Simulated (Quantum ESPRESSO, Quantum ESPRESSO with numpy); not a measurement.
# AlP: hole mobility, acoustic against temperature, fitted and tested on a withheld row

System: AlP, 2 Al and 2 P in the cell, space group P6_3mc. Cell as run: a = 3.830, b = 3.830, c = 6.290 Å, angles 90.0, 90.0, 120.0°, 4 atoms. From the study “AlP: polar coupling, polarons and model mobilities”.

Method: DFT LDA, scalar-relativistic, plane waves, PseudoDojo norm-conserving pseudopotentials (Quantum ESPRESSO 7.5). Settings shared by all rows: cutoff 48 Ry, fixed occupations. The relaxation-time mobilities include in-scattering, computed again from the inputs after a first pass without it. The continuum model cannot tell whether a carrier traps itself on a few atoms, as holes do in many halides and oxides. Two models stand side by side: the polaron model dresses the carrier and counts polar modes alone, while the relaxation-time model keeps the bare mass and adds acoustic and impurity scattering, so their mobilities need not agree. Hellwarth's formula also reads low where kT is well under the phonon energy, by about 3kT/2ħω. These are closed-form models on parabolic, isotropic bands, good for trends.

Models at n = N_ionised = 1e16 cm^-3; no intervalley or optical deformation scattering.

Computed values, one withheld:

```
temperature (K)  hole mobility, acoustic (cm²/Vs)
            100                              4090
            150                              2230
            200                              1450
            300                               787
            400                                 ?
            500                               366
            700                               221
```

**Question.** What hole mobility, acoustic should the row at temperature = 400 K hold? Fit a suitable law to the other rows.

**Law.** Phonon-limited mobilities often follow a power of the temperature over a limited range, a straight line of ln μ against ln T. Only rows from 200 K up are used. In symbols, ln μ = c0 + c1 ln T, with hole mobility, acoustic in cm²/Vs.

**Fit.** Least squares on 4 rows: the means are 5.94195 for ln T and 6.31207 for ln μ; the sums about the means are Sxx = 0.916402 and Sxy = -1.3757. So c1 = Sxy/Sxx = -1.5012 and c0 = 6.31207 − c1 × 5.94195 = 15.232.

```
temperature (K)    ln T    ln μ  computed     fit  computed − fit
            200  5.2983  7.2793      1450  1448.4             1.6
            300  5.7038  6.6682       787   788.0            -1.0
            500  6.2146  5.9026       366   366.0             0.0
            700  6.5511  5.3982       221   220.9             0.1
```

The exponent is c1 = -1.5, so μ goes as T^-1.5 over this range. This recovers the T^(−3/2) law that the deformation-potential formula has built in.

**Prediction.** At temperature = 400 K, ln T = 5.9915, the fit gives ln μ = 6.2376, so the law predicts 511.6 cm²/Vs. The computed value is 511 cm²/Vs, within one unit of its last digit of the prediction. The row lies between fitted rows, so this is an interpolation.

Measured cost of this study's runs, whether or not they are used above (LDA, AlP, 4 atoms, cutoff 48 Ry), on shared hosts:

| program | run | k-mesh | dense mesh | hardware | runs | wall time |
| --- | --- | --- | --- | --- | --- | --- |
| Quantum ESPRESSO's pw.x | SCF | 6×6×4 | – | 4 MPI ranks of Arm Neoverse V1 | 1 | 4.8 s |
| Quantum ESPRESSO's pw.x | cell relaxation | 9×9×4 | – | 4 MPI ranks of Arm Neoverse V1 | 1 | 40 s |
| Quantum ESPRESSO's pw.x | SCF | 9×9×4 | – | 4 MPI ranks of Arm Neoverse V1 | 1 | 8.2 s |
| Quantum ESPRESSO's pw.x | states at fixed density | 18×18×10 | 18×18×10 | 4 MPI ranks of Arm Neoverse V1 | 1 | 38 s |
| Quantum ESPRESSO's pw.x | bands at fixed density | – | – | 4 MPI ranks of Arm Neoverse V1 | 10 | 1.7 to 37 s each |
| Quantum ESPRESSO's pw.x | relaxation of atoms | 6×6×4 | – | 4 MPI ranks of Arm Neoverse V1 | 6 | 4.9 to 47 s each |
| Quantum ESPRESSO's ph.x | phonons by linear response | 9×9×4 | – | 4 MPI ranks of Arm Neoverse V1 | 1 | 1.8 min |
| Quantum ESPRESSO's dynmat.x | zone-centre modes, IR and Raman | 9×9×4 | – | 1 thread of Arm Neoverse V1 | 3 | 0.47 s each |

Each time is that of one step. Some steps read the files of earlier runs, which need not all be listed here.

[Launcher and loader lines and one remark on files are left out of these logs.]

[Logs are printed without paths, hosts, clocks, repeated set-up lines and the standing remarks that a program may print on its own settings, such as how far it seeks lower states.]

[Hosts, paths, dates, database ids (printed as entryN), source tags and the programs' standing remarks are cut or masked in the printed files.]
